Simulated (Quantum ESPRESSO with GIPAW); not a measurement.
# LiTaO3: how strain moves the 17O line

GIPAW runs (PBEsol, plane-wave PAW from pslibrary 1.0.0 recipes, cutoffs 55 and 330 Ry, one 5×5×7 mesh for all shielding runs; Quantum ESPRESSO with GIPAW, a patched development version; no spin-orbit coupling, no macroscopic shape term) on LiTaO3, space group P4/mbm before straining. The cell below is strained in the basal plane, with the c axis held, and the atoms are relaxed in pw.x at each strain, zero included.

```
CELL_PARAMETERS angstrom
5.44451 0.00000 0.00000
0.00000 5.44451 0.00000
0.00000 0.00000 3.94262
ATOMIC_POSITIONS crystal
Ta 0.50000 0.50000 0.00000
Ta 0.00000 0.00000 0.00000
O 0.31295 0.81295 0.00000
O 0.81295 0.68705 0.00000
O 0.50000 0.50000 0.50000
O 0.18705 0.31295 0.00000
O 0.68705 0.18705 0.00000
O 0.00000 0.00000 0.50000
Li 0.00000 0.50000 0.50000
Li 0.50000 0.00000 0.50000
```

The cell is a computed entry of the Materials Project; it need not be the form that is stable at ambient conditions.

The bonds are those of O(2) (atom 5; bound to Ta2Li4). One row is withheld.

| strain (%) | mean bond (Å) | σ_iso Ta (ppm) | σ_iso O(1) (ppm) | σ_iso O(2) (ppm) | σ_iso Li (ppm) | span O(2) (ppm) |
| --- | --- | --- | --- | --- | --- | --- |
| -2 | 2.4356 | 3144.19 | -129.78 | -110.41 | 86.523 | 319.1 |
| -1.5 | 2.4447 | 3136.47 | -130.60 | -115.09 | 86.613 | 324.7 |
| -1 | 2.4538 | 3128.77 | -131.52 | -119.69 | 86.705 | 330.1 |
| 0 | 2.4719 | 3113.76 | -133.64 | -128.59 | 86.898 | 340.5 |
| +0.5 | 2.4810 | ? | ? | ? | ? | ? |
| +1 | 2.4901 | 3099.14 | -136.21 | -137.15 | 87.101 | 350.4 |
| +2 | 2.5082 | 3084.87 | -139.33 | -145.43 | 87.313 | 359.9 |

**Task.** Fit σ_iso of O(2) against strain, judge whether a straight line is enough, and predict the withheld row at +0.5 %.

1. With n = 6: Σx = -1.500, Σy = -756.36, Σx² = 12.2500, Σxy = 85.135.

2. Slope b = (nΣxy − ΣxΣy)/(nΣx² − (Σx)²) = -8.75 ppm per %, intercept a = (Σy − bΣx)/n = -128.25 ppm.

3. Residuals (run less line), in the order of the table: +0.33, +0.03, -0.20, -0.34, -0.15, +0.33 ppm. They bend in one sense; the largest is 1.0 % of the range of σ, so a line serves for most purposes and a parabola takes up the rest: σ = -128.59 − 8.750 x + 0.167 x², with residuals of 0.02 ppm or less.

4. At +0.5 % (inside the fitted range) the line gives -132.63 ppm and the parabola -132.92 ppm.

5. The run gives:

| strain (%) | mean bond (Å) | σ_iso Ta (ppm) | σ_iso O(1) (ppm) | σ_iso O(2) (ppm) | σ_iso Li (ppm) | span O(2) (ppm) |
| --- | --- | --- | --- | --- | --- | --- |
| +0.5 | 2.4810 | 3106.34 | -134.87 | -132.92 | 86.998 | 345.5 |

Prediction less run: the line misses by +0.29 ppm, the parabola hits it to the digits shown. By the parabola, a strain of +1 % changes σ of O(2) by -8.58 ppm and one of −1 % by +8.92 ppm; the mean slope is -8.75 ppm per %, or 4.8 ppm for 0.01 Å of mean bond length. The shift moves the opposite way, scaled by the slope of a reference line. Over the table σ of Ta goes from 3144.19 to 3084.87 ppm. Over the table σ of O(1) goes from -129.78 to -139.33 ppm. Over the table σ of Li goes from 86.52 to 87.31 ppm. Zero strain is the database's lattice with relaxed atoms, not this functional's rest cell, and neither cutoff nor mesh was tested for the slopes. The omitted shape term, common to all sites, changes with strain too. This build of gipaw.x prints that it is not audited and that its numbers are no references by themselves. The relaxations ran on cheaper settings and stop at small residual forces, which adds noise that small residuals can't be told from. 17O is quadrupolar, so a real line also moves with the field gradient, which is not computed here. pw.x warned of eigenvalues not converged in some cycles of these runs, which then met the threshold.

Measured cost of this study's runs, whether or not they are used above (PBEsol, LiTaO3, 10 atoms), all on 4 MPI ranks of AMD EPYC 9R45 (Zen 5), shared host:

| program | run | k-mesh | cutoff | runs | wall time |
| --- | --- | --- | --- | --- | --- |
| Quantum ESPRESSO's pw.x | SCF | 4×4×5 | 55 Ry | 1 | 39 s |
| Quantum ESPRESSO's pw.x | relaxation of atoms | 5×5×6 | 50 Ry | 1 | 2.8 min |
| Quantum ESPRESSO's pw.x | SCF | 5×5×7 | 55 Ry | 7 | 57 s to 1.9 min each |
| Quantum ESPRESSO's gipaw.x | NMR shieldings | 5×5×7 | 55 Ry | 7 | 7.9 to 9.3 min each |
| Quantum ESPRESSO's pw.x | relaxation of atoms | 5×5×7 | 50 Ry | 6 | 3.1 to 4.7 min each |

Each time is that of one step. Some steps read the files of earlier runs, which need not all be listed here.

[Banner, clock, file and message-heading lines were taken out of the pw.x and gipaw.x logs.]

[Logs are printed without paths, hosts, clocks, repeated set-up lines and the standing remarks that a program may print on its own settings, such as how far it seeks lower states.]

[Hosts, paths, dates, database ids (printed as entryN), source tags and the programs' standing remarks are cut or masked in the printed files.]

[This study's Quantum ESPRESSO runs used a patched development version (8.0dev).]
